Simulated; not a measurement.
## CdS (F-43m): the host for defect calculations

Aim: the runs on the perfect crystal CdS (F-43m) that a defect calculation needs first.

Program: an electronic-structure code. Level of theory: plane-wave PAW DFT, r2SCAN; relaxation of the host's cell and atoms; PAW set soft_1, in the first sound run; inputs show where later runs differ. Results are calculated unless marked as measured.

### 1. The starting structure

It takes space group F-43m (No. 216, cubic). Conventional cell: a = 5.886 Å, b = 5.886 Å, c = 5.886 Å, α = 90.00°, β = 90.00°, γ = 90.00°. Nearest to Cd lie 4 S at 2.55 Å. Nearest to S lie 4 Cd at 2.55 Å. Farther neighbours and most contacts between anions are not listed.

### 2. Host cell relaxation

Lattice and positions are set free, within the symmetry that the program keeps.

cell/input.yaml reads:

```yaml
crystal:
  lattice:
    - [0.0, 2.9429535, 2.9429535]
    - [2.9429535, 0.0, 2.9429535]
    - [2.9429535, 2.9429535, 0.0]
  atoms:
    - { symbol: Cd, position: [0.0, 0.0, 0.0] }
    - { symbol: S, position: [0.75, 0.75, 0.75] }
basis:
  ecutwfc: 500
  xc_grid: 2
hamiltonian:
  xc: r2scan
  pseudopotentials: { kind: paw, paw: { folder: soft_1 } }
kpoints:
  mp_grid: { grid: [8, 8, 8] }
scf:
  occupations: { method: fixed }
  max_iter: 100
relax:
  f_tol: 0.005
  max_steps: 60
  cell: {}
output:
  forces: true
  stress: true
checkpoint:
  write: "../cell.run"
  compress: false
  write_wavefunctions: false
  write_every: 100000
```

Launch:

```bash
> dft run input.yaml --threads 4 --pin off --max-ram 7536MiB --backend cpu --events-out ev --progress --plain --runs-dir out
```

Numbers of over 12 decimals in the logs are rounded to 6 here.

Log:

```text
[... repeated set-up lines and file paths are left out, and long positions are rounded to six places ...]
Engine: dft, x86_64-unknown-linux-gnu
Pseudopotentials: kind: paw
Pseudopotential: Cd, paw, valence charge 20, recommended cutoff 500 eV (meta_gga), soft_1/Cd.paw
Pseudopotential: S, paw, valence charge 6, recommended cutoff 500 eV (meta_gga), soft_1/S.paw
Functional definition: r2SCAN
  parameter k0 = 0.174
  parameter k1 = 0.065
  parameter a1 = 4.9479
  exchange = r2scan_x(k0 = k0, k1 = k1, a1 = a1)
  correlation = r2scan_c
Crystal: 2 atoms, lattice volume = 50.978 Å³
Basis set: ecut = 500 eV, 1291 PW (Γ), exchange–correlation on 64×64×64 points (8 copies of the dense FFT grid, shifted against one another)
Bands: 17, of which v1, the nominal top of the filled ones, is band 13 counted from 1 (12 counted from 0)
Symmetry: 24 space group operations
Space group: F-43m (ITA 216), of the structure as read, at distance tolerance 3.7e-5 Å
k-points: 29 of 512 (time reversal used)
Non-local potential: Cd, projectors of the file, l = 0: 3, l = 1: 2, l = 2: 2, l = 3: 1
Non-local potential: S, projectors of the file, l = 0: 2, l = 1: 2, l = 2: 1
PAW form: soft (Blöchl's): semilocal exchange-correlation on the pseudo side does not see the compensation charge
PAW frozen core: Cd, regenerated for the run's functional (the file was generated under x = pbe(κ = 0.804, μ = 0.219515), c = pbe(β = 0.066725))
PAW frozen core: S, regenerated for the run's functional (the file was generated under x = pbe(κ = 0.804, μ = 0.219515), c = pbe(β = 0.066725))
PAW one-centre angular grid: Cd, 590 points (default); XC on 160 Gauss nodes
PAW one-centre angular grid: S, 302 points (default); XC on 160 Gauss nodes
Initial density: superposition of atomic densities (chi_scale 0.1, normalization cell, long waves kept (reshape's long-wave potential 0.00 eV rms))
Initial wavefunctions: pseudopotential atomic-orbital guess
Functional: x = r2scan, c = r2scan; τ floored in thin density (d = 2e-4 eV/Å³)
iter 1 solved again at ethr=1.50e-3 eV; its pass at ethr=3.10e-3 eV (dr2=3.91e-1 eV) is discarded
SCF iter   1: F=—  HF=-9175.659251 eV  |F-HF|=—  |Δ(HF+E_count)|=         —  Δρ=3.11e-2  dr2=3.89e-1  dr2_τ=1.59e-2  ethr=1.50e-3  ⟨swp⟩=1.0  Hψ=2949  notcnv=0  defer=31
preconditioner: auto → none  [insulator: Δε(μ)=1.627 eV  Ē_g=13.194 eV  n_scr=14 (ndim 8)  ℏωp=22.1 eV  f_vac=0.081  ε∞_Penn≈3.8]
SCF iter   2: F=—  HF=-9175.648454 eV  |F-HF|=—  |Δ(HF+E_count)|=   1.08e-2  Δρ=1.32e-2  dr2=4.16e-2  dr2_τ=8.71e-3  ethr=1.50e-3  ⟨swp⟩=2.3  Hψ=823  notcnv=0  defer=52
SCF iter   3: F=—  HF=-9175.667492 eV  |F-HF|=—  |Δ(HF+E_count)|=   1.90e-2  Δρ=5.41e-3  dr2=7.47e-3  dr2_τ=2.75e-4  ethr=1.60e-4  ⟨swp⟩=3.0  Hψ=1028  notcnv=0  defer=55
SCF iter   4: F=—  HF=-9175.669920 eV  |F-HF|=—  |Δ(HF+E_count)|=   2.43e-3  Δρ=9.54e-4  dr2=4.99e-4  dr2_τ=4.37e-5  ethr=2.87e-5  ⟨swp⟩=2.8  Hψ=818  notcnv=0  defer=55
SCF iter   5: F=—  HF=-9175.669783 eV  |F-HF|=—  |Δ(HF+E_count)|=   1.37e-4  Δρ=2.04e-4  dr2=1.20e-5  dr2_τ=1.50e-6  ethr=1.92e-6  ⟨swp⟩=2.0  Hψ=791  notcnv=0  defer=55
SCF iter   6: F=—  HF=-9175.669737 eV  |F-HF|=—  |Δ(HF+E_count)|=   4.56e-5  Δρ=4.80e-5  dr2=1.05e-6  dr2_τ=4.26e-8  ethr=4.61e-8  ⟨swp⟩=2.0  Hψ=754  notcnv=0  defer=4
SCF iter   7: F=-9175.669738 eV  HF=-9175.669738 eV  |F-HF|=5.94e-9  |Δ(HF+E_count)|=   2.04e-7  Δρ=7.55e-6  dr2=2.65e-8  dr2_τ=9.38e-10  ethr=3.85e-10  ⟨swp⟩=5.0  Hψ=1889  notcnv=0
SCF 1 converged in 7 iterations: F = -9175.669738 eV  dr2 = 2.65e-8
  greatest PAW one-centre occupation: 1.002 electrons in one spin orbital (limit 2), on the Cd atom at site 0 (counted from 0), in its partial waves of l = 0
relax step   1: F+E_penalty+E_count = -9175.66973769 eV  Δ(F+E_penalty+E_count) = +0.000e0 eV  max|allowed force component| = 1.156e-16 eV/Å  Δτ_max = 0.0000 Å  P = -0.210 GPa  Ω = 50.978 Å³  (7 SCF iters, dr2 threshold 1.00e-7 eV, accepted)
[... the SCF cycles and remarks between the steps are left out from here to the last step ...]
relax step   2: F+E_penalty+E_count = -9175.66992749 eV  Δ(F+E_penalty+E_count) = -1.898e-4 eV  max|allowed force component| = 2.255e-17 eV/Å  Δτ_max = 0.0000 Å  P = +0.011 GPa  Ω = 50.790 Å³  energy of the carried Pulay correction = +7.319e-5 eV  (4 SCF iters, dr2 threshold 1.10e-7 eV, accepted)
Initial wavefunctions: pseudopotential atomic-orbital guess (no wavefunctions were taken with the density)
iter 1 solved again at ethr=1.64e-7 eV; its pass at ethr=3.10e-3 eV (dr2=4.26e-5 eV) is discarded
SCF iter   1: F=—  HF=-9175.669869 eV  |F-HF|=—  |Δ(HF+E_count)|=         —  Δρ=1.28e-5  dr2=3.02e-8  dr2_τ=3.38e-8  ethr=1.64e-7  ⟨swp⟩=4.1  Hψ=3691  notcnv=0  defer=54
SCF iter   2: F=—  HF=-9175.669872 eV  |F-HF|=—  |Δ(HF+E_count)|=   3.38e-6  Δρ=4.94e-6  dr2=3.69e-9  dr2_τ=1.37e-9  ethr=1.16e-10  ⟨swp⟩=3.0  Hψ=985  notcnv=0  defer=47
SCF iter   3: F=—  HF=-9175.669872 eV  |F-HF|=—  |Δ(HF+E_count)|=   3.83e-9  Δρ=1.84e-6  dr2=5.20e-10  dr2_τ=1.39e-10  ethr=1.42e-11  ⟨swp⟩=2.4  Hψ=798  notcnv=0  defer=47
SCF iter   4: F=—  HF=-9175.669872 eV  |F-HF|=—  |Δ(HF+E_count)|=  7.39e-10  Δρ=3.89e-7  dr2=9.53e-11  dr2_τ=7.50e-12  ethr=2.00e-12  ⟨swp⟩=2.1  Hψ=769  notcnv=0  defer=47
SCF iter   5: F=-9175.669872 eV  HF=-9175.669872 eV  |F-HF|=0.00e0  |Δ(HF+E_count)|=  1.46e-11  Δρ=1.30e-7  dr2=5.22e-12  dr2_τ=3.10e-13  ethr=1.00e-12  ⟨swp⟩=6.2  Hψ=2258  notcnv=0
SCF 3 converged in 5 iterations: F = -9175.669872 eV  dr2 = 5.22e-12
relax step   3: F+E_penalty+E_count = -9175.66987218 eV  Δ(F+E_penalty+E_count) = +5.531e-5 eV  max|allowed force component| = 3.354e-17 eV/Å  Δτ_max = 0.0000 Å  P = +0.011 GPa  Ω = 50.790 Å³  stress off target by 1.10e-2 GPa  SCF on the basis re-selected at this cell (its energy is not comparable with the rows above)  (5 SCF iters)
basis re-selected at this cell: Δ(F+E_penalty+E_count) = +5.531e-5 eV, ΔP = -0.000 GPa vs the last step (what re-selecting the basis moved, of the pressure what is left beyond the Pulay correction that the steps carried, after the strain that the cell walked [...]
SCF converged after 5 iterations
Free energy (F): -9175.669872 eV
Harris-Foulkes:  -9175.669872 eV  (|F-HF|=0.00e0)
Internal energy: -9175.669872 eV  (E = F + TS)
E sigma→0 (E₀):  -9175.669872 eV
Fermi energy:    6.318768 eV
--- Per-component energies (eV) ---
  E_band       = -540.701451
  E_kinetic    = 545.655106
  E_local      = -4076.174627  (includes V_loc(G=0)·N_el)
  E_nonlocal   = 155.844489
  E_hartree    = 1854.947879
  E_xc         = -232.372228
  E_vxc        = -305.418147  (∫ρ·V_xc dr)
  E_paw        = -4738.936461  (= ΣΔE_a)
  E_vpaw       = -589.574681  (= ΣTr[D̂ρ^β])
  E_aug_tail   = 0.000015  (compensation charges beyond the density's cutoff)
  E_vtau       = 19.070718  (kinetic-family band-sum trace: ∫τ·v_τ [+ j·A + Jᵃ·Aᵃ] dr)
  E_ewald      = -2683.959513
  E_core_change = -0.674531  (= ΣΔE_core)
  E_smearing   = -0.000000  (= −TS)
  E_closure    = 0.000000  (closes the sum)
  Σ components = -9175.669872   (vs F -9175.669872, Δ=0.00e0)
--- Forces (eV/Å), atoms counted from 1 ---
  atom   1  Cd    -0.00000000     0.00000000     0.00000000
  atom   2  S      0.00000000    -0.00000000    -0.00000000
  max |Σ_I F_I| component: 5.55e-17 eV/Å
--- Stress (GPa, compression-positive) ---
        0.011045      -0.000000      -0.000000
       -0.000000       0.011045       0.000000
       -0.000000      -0.000000       0.011045
  P = ⅓ Tr σ = 0.0110 GPa (0.110 kbar)
--- Relaxed structure (2 steps of the walk, 2 accepted, 1 SCFs on fresh bases) ---
  F+E_penalty+E_count = -9175.66987218 eV   max|allowed force component| = 3.354e-17 eV/Å   (the final SCF, on the basis selected at the relaxed cell)
  cell:  # Å, volume = 50.7903 Å³
    - [0, 2.939343, 2.939343]
    - [2.939343, 0, 2.939343]
    - [2.939343, 2.939343, 0]
  atoms:
    - { symbol: Cd, position: [0, 0, 0] }
    - { symbol: S, position: [0.75, 0.75, 0.75] }
```

Wall time 2.6 s (4 threads of Intel Xeon 6975P-C (Granite Rapids), shared host); peak memory 0.44 GiB.

Step by step:

```csv
step,energy less that of the first step (eV),largest force component (eV/Å),pressure (GPa),volume (Å³)
1,0.0000,0.0000,-0.21,50.98
2,-0.0002,0.0000,0.01,50.79
3*,-0.0001,0.0000,0.01,50.79
```

Relaxation steps marked * repeat the geometry before them on a plane-wave basis chosen anew for their cell, so energy and pressure can jump there.

The run keeps the 24 symmetry operations that it works with, so distortions that break them were not tested.

```csv
"conventional cell, symmetrised",before,after,change
a (Å),5.886,5.879,-0.1 %
b (Å),5.886,5.879,-0.1 %
c (Å),5.886,5.879,-0.1 %
volume (Å³/atom),25.49,25.40,-0.4 %
```

The relaxed structure:

```
Cd S
1.0
     0.00000    2.93934    2.93934
     2.93934    0.00000    2.93934
     2.93934    2.93934    0.00000
Cd S
1 1
Direct
  0.00000 0.00000 0.00000
  0.75000 0.75000 0.75000
```

This step gave:

- pressure: 0.01104 GPa

The cell shrank by 0.4 % in volume.

### 3. Dielectric tensors of the host

The response to a uniform electric field gives the electronic dielectric tensor.

This step: plane-wave PAW DFPT, PBEsol; dielectric tensors, Born charges and zone-centre modes of the host; PAW set soft_1.

eps/input.yaml reads:

```yaml
crystal:
  lattice:
    - [0.0, 2.9393431315, 2.9393431315]
    - [2.9393431315, 0.0, 2.9393431315]
    - [2.9393431315, 2.9393431315, 0.0]
  atoms:
    - { symbol: Cd, position: [0.0, 0.0, 0.0] }
    - { symbol: S, position: [0.75, 0.75, 0.75] }
basis:
  ecutwfc: 420
hamiltonian:
  xc: pbesol
  pseudopotentials: { kind: paw, paw: { folder: soft_1 }, xc_functional: pbe }
kpoints:
  mp_grid: { grid: [7, 7, 7] }
scf:
  occupations: { method: fixed }
  max_iter: 100
phonons:
  method: dfpt
  dielectric: true
  rigid_motions: translations
```

Log:

```text
[...]
Crystal: 2 atoms, lattice volume = 50.790 Å³
Basis set: ecut = 420 eV, 965 PW (Γ), exchange–correlation on 60×60×60 points (8 copies of the dense FFT grid, shifted against one another)
Bands: 17, of which v1, the nominal top of the filled ones, is band 13 counted from 1 (12 counted from 0)
[... 1 set-up line as in the run before ...]
k-points: 64 of 343 (irreducible under 4 space group operations, time reversal used)
[...]
SCF iter   1: F=—  HF=-9070.337160 eV  |F-HF|=—  |Δ(HF+E_count)|=         —  Δρ=2.53e-2  dr2=2.47e-1  ethr=3.10e-3  ⟨swp⟩=5.3  Hψ=4867  notcnv=0  defer=122
[...]
SCF iter   8: F=-9070.281353 eV  HF=-9070.281353 eV  |F-HF|=1.82e-12  |Δ(HF+E_count)|=   2.45e-9  Δρ=5.28e-7  dr2=8.21e-11  ethr=1.00e-12  ⟨swp⟩=7.7  Hψ=7719  notcnv=0
SCF 1 converged in 8 iterations: F = -9070.281353 eV  dr2 = 8.21e-11
[...]
NSCF: frozen V_eff on 6 k-points
DFPT response loops at Γ: preconditioner auto → none (the input reference at scf.mixing.eps_inf says where Resta's filter doesn't serve); β = 0.50; Broyden in place of MSR1
── the response to a field inside a basis, on 10×10×10 k-points: an SCF that follows is theirs, and a resumed run solves both again ──
Bands: 14, of which v1, the nominal top of the filled ones, is band 13 counted from 1 (12 counted from 0)
k-points: 110
[...]
Eigensolver: Dense (110 Hₖ)
SCF iter   1: F=—  HF=-9070.279486 eV  |F-HF|=—  |Δ(HF+E_count)|=         —  Δρ=1.68e-4  dr2=4.55e-6  ethr=1.00e-1
[...]
SCF iter   3: F=-9070.279488 eV  HF=-9070.279488 eV  |F-HF|=8.26e-8  |Δ(HF+E_count)|=   6.62e-7  Δρ=2.57e-5  dr2=7.27e-8  ethr=2.62e-9
SCF 1 converged in 3 iterations: F = -9070.279488 eV  dr2 = 7.27e-8
[...]
WARN: field response: ε∞ stands inside a basis, on 10×10×10 points; [...]
SCF converged after 8 iterations
Free energy (F): -9070.281353 eV
[...]
Internal energy: -9070.281353 eV  (E = F + TS)
E sigma→0 (E₀):  -9070.281353 eV
Fermi energy:    6.476770 eV
[...]
--- Band table (eV; the first three rows and the last of 64) ---
[...]
[... further k-points left out ...]
--- Phonons (Γ-DFPT): 2 representative perturbations + reference, on 64 of 343 k-points (Σ response iterations 6) ---
  k mesh reduced under 4 symmetry operations, with k and −k counted as one. Each operation leaves every solved perturbation unchanged. A smaller set is not considered because the run solves the response to a homogeneous field
  ASR residual: 3.056e-4 → 0.000e0 eV/Å²; symmetrization residual: 1.992e-8 eV/Å²
  ASR residual per site (eV/Å²): 7.39e-5 3.06e-4
  Γ frequencies (cm⁻¹): 0.00 0.00 0.00 220.95 220.95 220.95
  ε∞ (high-frequency dielectric tensor):
        6.489541    -0.000000    -0.000000
       -0.000000     6.489541     0.000000
       -0.000000     0.000000     6.489541
  ε⁰ (static dielectric tensor: ions relaxed, cell fixed):
       10.340995    -0.000000    -0.000000
       -0.000000    10.340995     0.000000
       -0.000000     0.000000    10.340995
  ε⁰ − ε∞ (ionic part):
        3.851454    -0.000000    -0.000000
       -0.000000     3.851454     0.000000
       -0.000000     0.000000     3.851454
  softest optical mode at Γ: 220.95 cm⁻¹; the repairs (sum rule, projections) moved no ω² at Γ by more than (1.61 cm⁻¹)²
  Born effective charges Z* (e; rows j = field, columns β = displacement):
    site 0:
         2.20032    0.00000   -0.00000
        -0.00000    2.20032    0.00000
        -0.00000    0.00000    2.20032
    site 1:
        -2.20032   -0.00000    0.00000
         0.00000   -2.20032   -0.00000
         0.00000   -0.00000   -2.20032
  Z* charge neutrality: 5.293e-4 e pre-enforcement
  solved inside a basis spanned on kpoints, on 10×10×10 k-points transformed towards the longest dipole: ε∞ is read to err by 1.7e-2, Z* by 2.1e-2 e (field_mesh: kpoints solves on kpoints); Z* is corrected for what the basis lacks
  optical modes at Γ without the LO–TO term, one row a degenerate level:
      ω (cm⁻¹)  modes    IR ((D/Å)²/amu)
        220.95      3            13.4327
  optical modes at Γ + LO–TO along q̂ = [1.0000, 0.0000, 0.0000]:
      ω (cm⁻¹)  modes    IR ((D/Å)²/amu)
        220.95      2             8.9551
        278.91      1             4.4776
  optical modes at Γ + LO–TO along q̂ = [0.0000, 1.0000, 0.0000]:
      ω (cm⁻¹)  modes    IR ((D/Å)²/amu)
        220.95      2             8.9551
        278.91      1             4.4776
  optical modes at Γ + LO–TO along q̂ = [0.0000, 0.0000, 1.0000]:
      ω (cm⁻¹)  modes    IR ((D/Å)²/amu)
        220.95      2             8.9551
        278.91      1             4.4776
```

Elapsed: 8.2 s, on 4 threads; peak memory 0.67 GiB; 28 s of CPU time.

Electronic dielectric tensor:

```
6.49 0.00 0.00
0.00 6.49 0.00
0.00 0.00 6.49
```

Static dielectric tensor:

```
10.34  0.00  0.00
 0.00 10.34  0.00
 0.00  0.00 10.34
```

The electronic dielectric tensor is isotropic, 6.49. The static dielectric tensor is isotropic, 10.34.

### 4. Primitive cell on a dense mesh

A dense mesh gives the host's converged energy, against which the supercell's sampling is tested.

This step: plane-wave PAW DFT, r2SCAN; single point of the host's primitive cell on a dense mesh; PAW set soft_1.

dense/input.yaml reads:

```yaml
crystal:
  lattice:
    - [0.0, 2.9393431315, 2.9393431315]
    - [2.9393431315, 0.0, 2.9393431315]
    - [2.9393431315, 2.9393431315, 0.0]
  atoms:
    - { symbol: Cd, position: [0.0, 0.0, 0.0] }
    - { symbol: S, position: [0.75, 0.75, 0.75] }
basis:
  ecutwfc: 500
  xc_grid: 2
hamiltonian:
  xc: r2scan
  pseudopotentials: { kind: paw, paw: { folder: soft_1 } }
kpoints:
  mp_grid: { grid: [8, 8, 8] }
scf:
  occupations: { method: fermi_dirac, width: 0.01 }
  max_iter: 80
```

Log:

```text
[...]
Crystal: 2 atoms, lattice volume = 50.790 Å³
Basis set: ecut = 500 eV, 1243 PW (Γ), exchange–correlation on 64×64×64 points (8 copies of the dense FFT grid, shifted against one another)
Bands: 17, of which v1, the nominal top of the filled ones, is band 13 counted from 1 (12 counted from 0)
[... 1 set-up line as in the run before ...]
[...]
k-points: 29 of 512 (time reversal used)
[...]
SCF iter   7: F=-9175.669872 eV  HF=-9175.669872 eV  |F-HF|=6.04e-9  |Δ(HF+E_count)|=   1.94e-7  Δρ=7.63e-6  dr2=2.71e-8  dr2_τ=9.24e-10  ethr=3.85e-10  ⟨swp⟩=3.0  Hψ=1247  notcnv=0
SCF 1 converged in 7 iterations: F = -9175.669872 eV  dr2 = 2.71e-8
[...]
SCF converged after 7 iterations
Free energy (F): -9175.669872 eV
[...]
Internal energy: -9175.669872 eV  (E = F + TS)
E sigma→0 (E₀):  -9175.669872 eV
Fermi energy:    7.093321 eV
[...]
```

Elapsed: 0.74 s, on 4 threads; peak memory 0.41 GiB; 2.2 s of CPU time.

### 5. Self-consistent run

This step: plane-wave PAW DFT, r2SCAN; single point of the defect-free supercell, a test of its k-points; PAW set soft_1.

System of this step: CdS (F-43m). Symmetry: F-43m, No. 216, cubic system. Conventional cell: a = 5.879 Å, b = 5.879 Å, c = 5.879 Å, α = 90.00°, β = 90.00°, γ = 90.00°. Nearest to Cd lie 4 S at 2.55 Å. Nearest to S lie 4 Cd at 2.55 Å. Farther neighbours and most contacts between anions are not listed.

pristine.sampling/input.yaml reads:

```yaml
crystal:
  lattice:
    - [0.0, 5.8786862629, 5.8786862629]
    - [5.8786862629, 0.0, 5.8786862629]
    - [8.8180293944, 8.8180293944, 0.0]
  atoms:
    - { symbol: Cd, position: [0.0, 0.0, 0.0] }
    - { symbol: S, position: [0.375, 0.375, 0.25] }
    - { symbol: Cd, position: [0.0, 0.0, 0.3333333333] }
    - { symbol: S, position: [0.375, 0.375, 0.5833333333] }
    - { symbol: Cd, position: [0.0, 0.0, 0.6666666667] }
    - { symbol: S, position: [0.375, 0.375, 0.9166666667] }
    - { symbol: Cd, position: [0.0, 0.5, 0.0] }
    - { symbol: S, position: [0.375, 0.875, 0.25] }
    - { symbol: Cd, position: [0.0, 0.5, 0.3333333333] }
    - { symbol: S, position: [0.375, 0.875, 0.5833333333] }
    - { symbol: Cd, position: [0.0, 0.5, 0.6666666667] }
    - { symbol: S, position: [0.375, 0.875, 0.9166666667] }
    - { symbol: Cd, position: [0.5, 0.0, 0.0] }
    - { symbol: S, position: [0.875, 0.375, 0.25] }
    - { symbol: Cd, position: [0.5, 0.0, 0.3333333333] }
    - { symbol: S, position: [0.875, 0.375, 0.5833333333] }
    - { symbol: Cd, position: [0.5, 0.0, 0.6666666667] }
    - { symbol: S, position: [0.875, 0.375, 0.9166666667] }
    - { symbol: Cd, position: [0.5, 0.5, 0.0] }
    - { symbol: S, position: [0.875, 0.875, 0.25] }
    - { symbol: Cd, position: [0.5, 0.5, 0.3333333333] }
    - { symbol: S, position: [0.875, 0.875, 0.5833333333] }
    - { symbol: Cd, position: [0.5, 0.5, 0.6666666667] }
    - { symbol: S, position: [0.875, 0.875, 0.9166666667] }
basis:
  ecutwfc: 500
  xc_grid: 2
hamiltonian:
  xc: r2scan
  pseudopotentials: { kind: paw, paw: { folder: soft_1 } }
kpoints:
  mp_grid: { grid: [1, 1, 1], shift: [0.25, 0.25, 0.25] }
scf:
  occupations: { method: fermi_dirac, width: 0.01 }
  max_iter: 80
```

Log:

```text
[...]
Crystal: 24 atoms, lattice volume = 609.484 Å³
Basis set: ecut = 500 eV, 15465 PW (Γ), exchange–correlation on 128×128×192 points (8 copies of the dense FFT grid, shifted against one another)
Bands: 180, of which v1, the nominal top of the filled ones, is band 156 counted from 1 (155 counted from 0)
[... 1 set-up line as in the run before ...]
[...]
k-points: 1
[...]
SCF iter   8: F=-110106.459166 eV  HF=-110106.459166 eV  |F-HF|=1.79e-8  |Δ(HF+E_count)|=   6.57e-7  Δρ=2.07e-6  dr2=3.21e-8  dr2_τ=1.59e-9  ethr=1.95e-10  ⟨swp⟩=2.0  Hψ=340  notcnv=0
SCF 1 converged in 8 iterations: F = -110106.459166 eV  dr2 = 3.21e-8
[...]
SCF converged after 8 iterations
Free energy (F): -110106.459166 eV
[...]
Internal energy: -110106.459166 eV  (E = F + TS)
E sigma→0 (E₀):  -110106.459166 eV
Fermi energy:    7.436986 eV
[...]
```

The job ended after 3.1 s (4 threads; peak memory 1.3 GiB; 11 s of CPU time).

Numbers from this step:

* energy over dense mesh: 0.06580 eV/atom

### 6. What came out

```
primitive cell vectors, lengths                                      : 4.157, 4.157, 4.157 Å
electronic dielectric constant                                       : 6.49
static dielectric constant                                           : 10.34
gap on the k-mesh of the response run (PBEsol)                       : 0.95 eV
energy an atom at one point at (¼, ¼, ¼) less that on the dense mesh : 0.066 eV
```

In words: The k-mesh can miss the band edges, so this gap is an upper bound at this level. All at zero temperature.

[Logs are printed without paths, hosts, clocks, repeated set-up lines and the standing remarks that a program may print on its own settings, such as how far it seeks lower states.]

[Hosts, paths, dates, database ids (printed as entryN), source tags and the programs' standing remarks are cut or masked in the printed files.]

[Runs of the host that timed out are not shown.]

[For some hosts the program warned that the k-mesh of the response run may be too coarse for force constants and the static dielectric constant; such warnings are not always shown.]
